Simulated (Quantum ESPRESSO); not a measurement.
# AlAs under uniaxial strain along [110], part 2 of 3

How do the gap, the valleys and the masses of AlAs change under stress along [110]? The cell was relaxed beforehand at this level; its volume lies 3.6 % over that of the starting entry.

Quantum ESPRESSO 7.5; DFT PBE, scalar-relativistic, plane waves, PseudoDojo norm-conserving pseudopotentials, table sr-pbe-0.4.1-standard.

So far, gap (eV): step 4 (band edges, strain +0 %) 1.49; step 6 (strain -0.005) 1.45; step 8 (strain 0.005) 1.47.

## Step 9: Cell, strain -1 %

The cell differs from the one that the last finished run ended in (c 4.070 → 4.009 Å, α 59.8 → 60.3°, β 59.8 → 60.3°; other edges change by under 0.2 %).

relax.in reads:

```
&control
   calculation = 'relax'
   prefix = 'x'
   outdir = './tmp'
   pseudo_dir = './pseudo'
   tprnfor = .true.
   tstress = .true.
   forc_conv_thr = 1.5d-04
   etot_conv_thr = 1.0d-06
   nstep = 40
/
&system
   ibrav = 0
   nat = 2
   ntyp = 2
   ecutwfc = 84.0
   occupations = 'smearing'
   smearing = 'gaussian'
   degauss = 0.001
/
&electrons
   conv_thr = 1.0d-10
   mixing_beta = 0.7
   electron_maxstep = 100
/
&ions
/
ATOMIC_SPECIES
 Al     26.9815  Al.upf
 As     74.9216  As.upf
CELL_PARAMETERS angstrom
    -0.014647639    2.849744227    2.877367460
     2.849744227   -0.014647639    2.877367460
     2.835096588    2.835096588    0.000000000
ATOMIC_POSITIONS crystal
 Al     0.000000000   0.000000000   0.000000000
 As     0.750000000   0.750000000   0.750000000
K_POINTS automatic
 6 6 6 0 0 0
```

Started as:

```bash
OMP_NUM_THREADS=1 mpirun -n 4 pw.x -nk 4 -in relax.in > relax.out
```

What it wrote:

```text
[banner, memory and clock lines left out]
Program PWSCF v.7.5

     Message from routine setup:
     using ibrav=0 with symmetry is DISCOURAGED, use correct ibrav instead

     G-vector sticks info

     bravais-lattice index     =            0
     lattice parameter (alat)  =       7.6529  a.u.
     unit-cell volume          =     315.3713 (a.u.)^3
     number of atoms/cell      =            2
     number of atomic types    =            2
[...]
bfgs converged in   5 scf cycles and   4 bfgs steps
     (criteria: energy <  1.0E-06 Ry, force <  1.5E-04 Ry/Bohr)

     End of BFGS Geometry Optimization

     Final energy             =    -216.8397234624 Ry

     File ./tmp/x.bfgs deleted, as requested
Begin final coordinates

ATOMIC_POSITIONS (crystal)
Al               0.0007260207        0.0007260207       -0.0007260207
As               0.7492739793        0.7492739793        0.7507260207
End final coordinates

     XML data file, charge density, pseudopotentials, collected wavefunctions
[key lines of the parts left out:]
!    total energy              =    -216.83972346 Ry
the Fermi energy is     6.6526 ev
convergence has been achieved in   2 iterations
```

Run time: 31 s. Hardware: 4 MPI ranks of Arm Neoverse V2, shared host; peak memory 0.1 GiB; 2.1 min of CPU time.

No atom moved by 0.005 Å in the relaxation.

With a free strain of +0.02 % and +0.48 %, built into this cell, the stress on the free axes is gone.

## Step 10: Band edges, strain -1 %

bands.in reads:

```
&control
  verbosity = 'high'
   calculation = 'bands'
   prefix = 'x'
   outdir = './tmp'
   pseudo_dir = './pseudo'
/
&system
  nbnd = 17
   ibrav = 0
   nat = 2
   ntyp = 2
   ecutwfc = 84.0
   occupations = 'smearing'
   smearing = 'gaussian'
   degauss = 0.001
/
&electrons
  diago_full_acc = .true.
  diago_thr_init = 1.0d-9
   conv_thr = 1.0d-10
   mixing_beta = 0.7
   electron_maxstep = 100
/
ATOMIC_SPECIES
 Al     26.9815  Al.upf
 As     74.9216  As.upf
CELL_PARAMETERS angstrom
    -0.014647639    2.849744227    2.877367460
     2.849744227   -0.014647639    2.877367460
     2.835096588    2.835096588    0.000000000
ATOMIC_POSITIONS crystal
 Al     0.000726021   0.000726021  -0.000726021
 As     0.749273979   0.749273979   0.750726021
K_POINTS crystal
 212
   0.000000000  0.500000000  0.500000000 1
  -0.000093250  0.518142035  0.518048785 1
   0.018142035  0.499906750  0.518048785 1
   0.018317890  0.518317890  0.500000000 1
   0.012762419  0.512762419  0.525524837 1
  -0.012894294  0.512894294  0.500000000 1
   0.012886767  0.525781060  0.512762419 1
  -0.013018642  0.499875652  0.512762419 1
      [... 204 more points cut here ...]
```

Started as:

```bash
OMP_NUM_THREADS=1 mpirun -n 4 pw.x -nk 4 -in bands.in > bands.out
```

What it wrote:

```text
[banner, memory and clock lines left out]
Program PWSCF v.7.5

     Atomic positions and unit cell read from directory:
     ./tmp/x.save/

     Message from routine setup:
     using ibrav=0 with symmetry is DISCOURAGED, use correct ibrav instead

     G-vector sticks info

     bravais-lattice index     =            0
     lattice parameter (alat)  =       7.6529  a.u.
     unit-cell volume          =     315.3713 (a.u.)^3
     number of atoms/cell      =            2
     number of atomic types    =            2
     number of electrons       =        18.00
[...]
k = 0.7363 0.0037-0.0000 (  4117 PWs)   bands (ev):

   -28.2735 -28.2701 -28.2691 -28.2621 -28.2605  -3.6581   0.8903   4.0549
[...]
19.0156

          k = 0.7106 0.0294-0.0000 (  4115 PWs)   bands (ev):

[...]
19.2457

          k = 0.7106 0.0037 0.0258 (  4112 PWs)   bands (ev):

[...]
19.2642

     [... levels at further points cut ...]
          k = 0.0112-0.0112-0.0112 (  4093 PWs)   bands (ev):

   -28.2735 -28.2709 -28.2707 -28.2625 -28.2605  -5.5238   6.1101   6.1451
     6.2332   8.0169  10.3611  10.4381  10.4770  14.9223  15.0567  15.2324
    17.3871

     XML data file, pseudopotentials, collected wavefunctions
```

Elapsed: 38 s, on 4 MPI ranks; peak memory 0.1 GiB; 2.5 min of CPU time.

Principal masses from central differences at 0.008 and 0.03 1/Å; none where several bands meet, where no mass tensor could be fitted or where the gap at the point is too small for a parabola; 0.04 and 0.08 1/Å away from Γ, extrapolated to zero step, since the plane-wave count jumps with k. Band extrema:

```tsv
band	point	k1	k2	k3	valleys in the zone	degeneracy	E - E_VBM (eV)	direct gap there (eV)	m1 (m_e)	m2 (m_e)	m3 (m_e)	DOS mass of one valley (m_e)	conductivity mass (m_e)	non-parabolicity (1/eV)
conduction	(0,0.5,0.5)	0	0.5	0.5	2	1	1.413	3.598	0.243	0.245	0.893	0.376	0.322	-
conduction	(0.5,0.5,0)	0.5	0.5	0	1	1	1.453	3.516	0.211	0.276	0.875	0.371	0.315	-
conduction	Γ	0	0	0	1	1	1.748	1.748	0.101	0.105	0.107	0.104	0.104	0.68
valence	Γ	0	0	0	1	1	0	1.748	0.0904	0.504	5.28	0.622	0.227	8.7
```

The gap is 1.413 eV, -82 meV against the first member of the series.

## Step 11: Cell, strain +1 %

The cell differs from the one that the last finished run ended in (c 4.009 → 4.090 Å, α 60.3 → 59.7°, β 60.3 → 59.7°; other edges change by under 0.2 %).

Changes to relax.in since step 9:

```diff
@@ -31,5 +31,5 @@
 CELL_PARAMETERS angstrom
-    -0.014647639    2.849744227    2.877367460
-     2.849744227   -0.014647639    2.877367460
-     2.835096588    2.835096588    0.000000000
+     0.014464442    2.877906824    2.850958098
+     2.877906824    0.014464442    2.850958098
+     2.892371266    2.892371266    0.000000000
 ATOMIC_POSITIONS crystal
```

Started as:

```bash
OMP_NUM_THREADS=1 mpirun -n 4 pw.x -nk 4 -in relax.in > relax.out
```

What it wrote:

```text
[banner, memory and clock lines left out]
Program PWSCF v.7.5

     Message from routine setup:
     using ibrav=0 with symmetry is DISCOURAGED, use correct ibrav instead

     G-vector sticks info

     bravais-lattice index     =            0
     lattice parameter (alat)  =       7.6553  a.u.
     unit-cell volume          =     318.6837 (a.u.)^3
     number of atoms/cell      =            2
     number of atomic types    =            2
[...]
bfgs converged in   5 scf cycles and   4 bfgs steps
     (criteria: energy <  1.0E-06 Ry, force <  1.5E-04 Ry/Bohr)

     End of BFGS Geometry Optimization

     Final energy             =    -216.8397346020 Ry

     File ./tmp/x.bfgs deleted, as requested
Begin final coordinates

ATOMIC_POSITIONS (crystal)
Al              -0.0007064390       -0.0007064390        0.0007064390
As               0.7507064390        0.7507064390        0.7492935610
End final coordinates

     XML data file, charge density, pseudopotentials, collected wavefunctions
[key lines of the parts left out:]
!    total energy              =    -216.83973460 Ry
the Fermi energy is     6.4876 ev
convergence has been achieved in   1 iterations
```

Wall time 30 s (4 MPI ranks); peak memory 0.1 GiB; 2 min of CPU time.

With a free strain of -0.01 % and -0.45 %, built into this cell, the stress on the free axes is gone.

## Step 12: Band edges, strain +1 %

bands.in reads:

```
&control
  verbosity = 'high'
   calculation = 'bands'
   prefix = 'x'
   outdir = './tmp'
   pseudo_dir = './pseudo'
/
&system
  nbnd = 17
   ibrav = 0
   nat = 2
   ntyp = 2
   ecutwfc = 84.0
   occupations = 'smearing'
   smearing = 'gaussian'
   degauss = 0.001
/
&electrons
  diago_full_acc = .true.
  diago_thr_init = 1.0d-9
   conv_thr = 1.0d-10
   mixing_beta = 0.7
   electron_maxstep = 100
/
ATOMIC_SPECIES
 Al     26.9815  Al.upf
 As     74.9216  As.upf
CELL_PARAMETERS angstrom
     0.014464442    2.877906824    2.850958098
     2.877906824    0.014464442    2.850958098
     2.892371266    2.892371266    0.000000000
ATOMIC_POSITIONS crystal
 Al    -0.000706439  -0.000706439   0.000706439
 As     0.750706439   0.750706439   0.749293561
K_POINTS crystal
 212
   0.000000000  0.500000000  0.500000000 1
   0.000092084  0.518321324  0.518413407 1
   0.018321324  0.500092083  0.518413407 1
   0.018149763  0.518149763  0.500000000 1
   0.013020245  0.513020245  0.526040490 1
  -0.012890019  0.512890019  0.500000000 1
   0.012898933  0.525788953  0.513020245 1
  -0.012768708  0.500121312  0.513020245 1
      [... 204 more points cut here ...]
```

Started as:

```bash
OMP_NUM_THREADS=1 mpirun -n 4 pw.x -nk 4 -in bands.in > bands.out
```

What it wrote:

```text
[banner, memory and clock lines left out]
Program PWSCF v.7.5

     Atomic positions and unit cell read from directory:
     ./tmp/x.save/

     Message from routine setup:
     using ibrav=0 with symmetry is DISCOURAGED, use correct ibrav instead

     G-vector sticks info

     bravais-lattice index     =            0
     lattice parameter (alat)  =       7.6553  a.u.
     unit-cell volume          =     318.6837 (a.u.)^3
     number of atoms/cell      =            2
     number of atomic types    =            2
     number of electrons       =        18.00
[...]
k = 0.7296-0.0035 0.0000 (  4144 PWs)   bands (ev):

   -28.3833 -28.3827 -28.3801 -28.3746 -28.3715  -3.7648   0.7739   4.0071
[...]
18.8834

          k = 0.7038 0.0223-0.0000 (  4142 PWs)   bands (ev):

[...]
19.0526

          k = 0.7038-0.0035 0.0258 (  4146 PWs)   bands (ev):

[...]
19.0805

     [... levels at further points cut ...]
          k = 0.0112-0.0112-0.0112 (  4151 PWs)   bands (ev):

   -28.3841 -28.3834 -28.3810 -28.3744 -28.3720  -5.5794   6.0107   6.0510
     6.0905   7.8246  10.2474  10.2872  10.3526  14.7562  14.9291  15.0927
    17.3147

     XML data file, pseudopotentials, collected wavefunctions
```

It took 41 s on 4 MPI ranks; peak memory 0.1 GiB; 2.7 min of CPU time.

Principal masses from central differences at 0.008 and 0.03 1/Å; none where several bands meet, where no mass tensor could be fitted or where the gap at the point is too small for a parabola; 0.04 and 0.08 1/Å away from Γ, extrapolated to zero step, since the plane-wave count jumps with k; none for the valence maximum, since another band lies close below it and the curvature changes within a few kT or between the two step lengths. Band extrema:

```tsv
band	point	k1	k2	k3	valleys in the zone	degeneracy	E - E_VBM (eV)	direct gap there (eV)	m1 (m_e)	m2 (m_e)	m3 (m_e)	DOS mass of one valley (m_e)	conductivity mass (m_e)	non-parabolicity (1/eV)
conduction	(0,0.5,0.5)	0	0.5	0.5	2	1	1.489	3.581	0.241	0.243	0.896	0.374	0.32	-
conduction	(0.5,0.5,0)	0.5	0.5	0	1	1	1.439	3.536	0.217	0.288	0.912	0.385	0.327	-
conduction	Γ	0	0	0	1	1	1.697	1.697	0.098	0.1	0.104	0.101	0.101	0.7
valence	Γ	0	0	0	1	1	0	1.697	-	-	-	-	-	-
```

The gap is 1.439 eV, -56 meV against the first member of the series.

## Step 13: Cell, strain -1.5 %

The cell differs from the one that the last finished run ended in (c 4.090 → 3.989 Å, α 59.7 → 60.5°, β 59.7 → 60.5°; other edges change by under 0.2 %).

Changes to relax.in since step 11:

```diff
@@ -31,5 +31,5 @@
 CELL_PARAMETERS angstrom
-     0.014464442    2.877906824    2.850958098
-     2.877906824    0.014464442    2.850958098
-     2.892371266    2.892371266    0.000000000
+    -0.021962413    2.842740331    2.883785076
+     2.842740331   -0.021962413    2.883785076
+     2.820777918    2.820777918    0.000000000
 ATOMIC_POSITIONS crystal
```

Started as:

```bash
OMP_NUM_THREADS=1 mpirun -n 4 pw.x -nk 4 -in relax.in > relax.out
```

What it wrote:

```text
[banner, memory and clock lines left out]
Program PWSCF v.7.5

     Message from routine setup:
     using ibrav=0 with symmetry is DISCOURAGED, use correct ibrav instead

     G-vector sticks info

     bravais-lattice index     =            0
     lattice parameter (alat)  =       7.6523  a.u.
     unit-cell volume          =     314.5125 (a.u.)^3
     number of atoms/cell      =            2
     number of atomic types    =            2
[...]
bfgs converged in   5 scf cycles and   4 bfgs steps
     (criteria: energy <  1.0E-06 Ry, force <  1.5E-04 Ry/Bohr)

     End of BFGS Geometry Optimization

     Final energy             =    -216.8395743071 Ry

     File ./tmp/x.bfgs deleted, as requested
Begin final coordinates

ATOMIC_POSITIONS (crystal)
Al               0.0010928691        0.0010928691       -0.0010928691
As               0.7489071309        0.7489071309        0.7510928691
End final coordinates

     XML data file, charge density, pseudopotentials, collected wavefunctions
[key lines of the parts left out:]
!    total energy              =    -216.83957431 Ry
the Fermi energy is     6.7149 ev
convergence has been achieved in   2 iterations
```

Wall time 32 s (4 MPI ranks); peak memory 0.1 GiB; 2.2 min of CPU time.

With a free strain of +0.03 % and +0.70 %, built into this cell, the stress on the free axes is gone.

## Step 14: Band edges, strain -1.5 %

bands.in reads:

```
&control
  verbosity = 'high'
   calculation = 'bands'
   prefix = 'x'
   outdir = './tmp'
   pseudo_dir = './pseudo'
/
&system
  nbnd = 17
   ibrav = 0
   nat = 2
   ntyp = 2
   ecutwfc = 84.0
   occupations = 'smearing'
   smearing = 'gaussian'
   degauss = 0.001
/
&electrons
  diago_full_acc = .true.
  diago_thr_init = 1.0d-9
   conv_thr = 1.0d-10
   mixing_beta = 0.7
   electron_maxstep = 100
/
ATOMIC_SPECIES
 Al     26.9815  Al.upf
 As     74.9216  As.upf
CELL_PARAMETERS angstrom
    -0.021962413    2.842740331    2.883785076
     2.842740331   -0.021962413    2.883785076
     2.820777918    2.820777918    0.000000000
ATOMIC_POSITIONS crystal
 Al     0.001092869   0.001092869  -0.001092869
 As     0.748907131   0.748907131   0.751092869
K_POINTS crystal
 212
   0.000000000  0.500000000  0.500000000 1
  -0.000139817  0.518097447  0.517957630 1
   0.018097447  0.499860183  0.517957630 1
   0.018358746  0.518358746  0.500000000 1
   0.012697962  0.512697962  0.525395924 1
  -0.012895693  0.512895693  0.500000000 1
   0.012882728  0.525778421  0.512697962 1
  -0.013080459  0.499815234  0.512697962 1
      [... 204 more points cut here ...]
```

Started as:

```bash
OMP_NUM_THREADS=1 mpirun -n 4 pw.x -nk 4 -in bands.in > bands.out
```

What it wrote:

```text
[banner, memory and clock lines left out]
Program PWSCF v.7.5

     Atomic positions and unit cell read from directory:
     ./tmp/x.save/

     Message from routine setup:
     using ibrav=0 with symmetry is DISCOURAGED, use correct ibrav instead

     G-vector sticks info

     bravais-lattice index     =            0
     lattice parameter (alat)  =       7.6523  a.u.
     unit-cell volume          =     314.5125 (a.u.)^3
     number of atoms/cell      =            2
     number of atomic types    =            2
     number of electrons       =        18.00
[...]
k = 0.7381 0.0055 0.0000 (  4106 PWs)   bands (ev):

   -28.2449 -28.2404 -28.2396 -28.2323 -28.2304  -3.6294   0.9211   4.0684
[...]
19.0647

          k = 0.7123 0.0313 0.0000 (  4104 PWs)   bands (ev):

[...]
19.2580

          k = 0.7123 0.0055 0.0258 (  4102 PWs)   bands (ev):

[...]
19.2983

     [... levels at further points cut ...]
          k = 0.0112-0.0112-0.0112 (  4083 PWs)   bands (ev):

   -28.2450 -28.2412 -28.2411 -28.2329 -28.2303  -5.5089   6.1248   6.1595
     6.2939   8.0626  10.3646  10.4824  10.5391  14.9657  15.0488  15.3118
    17.3506

     XML data file, pseudopotentials, collected wavefunctions
```

Wall time 39 s (4 MPI ranks); peak memory 0.1 GiB; 2.6 min of CPU time.

Principal masses from central differences at 0.008 and 0.03 1/Å; none where several bands meet, where no mass tensor could be fitted or where the gap at the point is too small for a parabola; 0.04 and 0.08 1/Å away from Γ, extrapolated to zero step, since the plane-wave count jumps with k. Band extrema:

```tsv
band	point	k1	k2	k3	valleys in the zone	degeneracy	E - E_VBM (eV)	direct gap there (eV)	m1 (m_e)	m2 (m_e)	m3 (m_e)	DOS mass of one valley (m_e)	conductivity mass (m_e)	non-parabolicity (1/eV)
conduction	(0,0.5,0.5)	0	0.5	0.5	2	1	1.37	3.602	0.243	0.246	0.892	0.376	0.322	-
conduction	(0.5,0.5,0)	0.5	0.5	0	1	1	1.425	3.473	0.199	0.294	0.866	0.37	0.313	-
conduction	Γ	0	0	0	1	1	1.733	1.733	0.0996	0.106	0.11	0.105	0.105	0.68
valence	Γ	0	0	0	1	1	0	1.733	0.0905	0.504	5.36	0.625	0.227	5.6
```

The gap is 1.370 eV, -125 meV against the first member of the series.

## Step 15: Cell, strain +1.5 %

The cell differs from the one that the last finished run ended in (c 3.989 → 4.111 Å, α 60.5 → 59.5°, β 60.5 → 59.5°; other edges change by under 0.2 %).

Changes to relax.in since step 13:

```diff
@@ -31,5 +31,5 @@
 CELL_PARAMETERS angstrom
-    -0.021962413    2.842740331    2.883785076
-     2.842740331   -0.021962413    2.883785076
-     2.820777918    2.820777918    0.000000000
+     0.021729113    2.884960823    2.844239861
+     2.884960823    0.021729113    2.844239861
+     2.906689936    2.906689936    0.000000000
 ATOMIC_POSITIONS crystal
```

Started as:

```bash
OMP_NUM_THREADS=1 mpirun -n 4 pw.x -nk 4 -in relax.in > relax.out
```

What it wrote:

```text
[banner, memory and clock lines left out]
Program PWSCF v.7.5

     Message from routine setup:
     using ibrav=0 with symmetry is DISCOURAGED, use correct ibrav instead

     G-vector sticks info

     bravais-lattice index     =            0
     lattice parameter (alat)  =       7.6559  a.u.
     unit-cell volume          =     319.4832 (a.u.)^3
     number of atoms/cell      =            2
     number of atomic types    =            2
[...]
bfgs converged in   5 scf cycles and   4 bfgs steps
     (criteria: energy <  1.0E-06 Ry, force <  1.5E-04 Ry/Bohr)

     End of BFGS Geometry Optimization

     Final energy             =    -216.8395986725 Ry

     File ./tmp/x.bfgs deleted, as requested
Begin final coordinates

ATOMIC_POSITIONS (crystal)
Al              -0.0010572875       -0.0010572875        0.0010572875
As               0.7510572875        0.7510572875        0.7489427125
End final coordinates

     XML data file, charge density, pseudopotentials, collected wavefunctions
[key lines of the parts left out:]
!    total energy              =    -216.83959867 Ry
the Fermi energy is     6.4712 ev
convergence has been achieved in   2 iterations
```

Run time: 30 s. Hardware: 4 MPI ranks; peak memory 0.1 GiB.

With a free strain of -0.02 % and -0.68 %, built into this cell, the stress on the free axes is gone.

[end of part 2 of 3]

[Launcher and loader lines and one remark on files are left out of these logs.]

[Logs are printed without paths, hosts, clocks, repeated set-up lines and the standing remarks that a program may print on its own settings, such as how far it seeks lower states.]

[Hosts, paths, dates, database ids (printed as entryN), source tags and the programs' standing remarks are cut or masked in the printed files.]
